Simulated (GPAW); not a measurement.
CdTe (P6_3mc), treated twice.

```cif
data_structure
_symmetry_space_group_name_H-M 'P 1'
_symmetry_Int_Tables_number 1
_cell_length_a 4.6333
_cell_length_b 4.6333
_cell_length_c 7.6024
_cell_angle_alpha 90.000
_cell_angle_beta 90.000
_cell_angle_gamma 120.000
_cell_volume 141.34
loop_
_atom_site_label
_atom_site_type_symbol
_atom_site_fract_x
_atom_site_fract_y
_atom_site_fract_z
_atom_site_occupancy
Cd1 Cd 0.33333 0.66667 0.00036 1
Cd2 Cd 0.66667 0.33333 0.50036 1
Te3 Te 0.33333 0.66667 0.37464 1
Te4 Te 0.66667 0.33333 0.87464 1
```

The cell and positions are those that the Materials Project relaxed with its own functionals (PBE, PBE+U or r2SCAN), kept fixed. This is not the form that CdTe usually takes at ambient conditions. Spin-orbit coupling is left out unless a run names it.

The first (GPAW, G0W0 on LDA, PAW, 3×3×2 mesh, 421 bands, screening to 120 eV, Godby-Needs plasmon pole) moved the gap on the mesh from 0.43 eV to 1.32 eV.

What gap does the second give (GPAW, one-shot HSE06 on LDA, PAW, 3×3×2 mesh, static)?

1.42 eV, that is +0.10 eV from the first. A hybrid holds a fixed share of exchange, and no screening is computed.

The 3×3×2 mesh is coarse for this cell, which bears on the long-range parts of exchange and screening.

Measured cost of this study's runs, whether or not they are used above (GPAW, CdTe, 4 atoms, cutoff 450 eV), all on 4 MPI ranks of Intel Xeon Platinum 8488C (Sapphire Rapids), shared host:

| run | level | k-mesh | bands | screening cutoff | frequencies | wall time |
| --- | --- | --- | --- | --- | --- | --- |
| SCF | LDA | 6×6×4 | – | – | – | 9.2 s |
| states at fixed density | LDA | 3×3×2 | 917 | – | – | 43 s |
| G0W0 | LDA | 3×3×2 | 421 | 120 eV | plasmon pole | 98 s |
| hybrid levels | HSE06 on LDA | 3×3×2 | – | – | – | 4.1 s |

Each time is that of one step. Some steps read the files of earlier runs, which need not all be listed here.

[Paths, hosts, dates, memory and timing lines, banners, echoed tables and standing remarks are left out of the program output.]

[Logs are printed without paths, hosts, clocks, repeated set-up lines and the standing remarks that a program may print on its own settings, such as how far it seeks lower states.]

[Runs of the session that timed out or met a known fault of the program may be left out.]

[Hosts, paths, dates, database ids (printed as entryN), source tags and the programs' standing remarks are cut or masked in the printed files.]
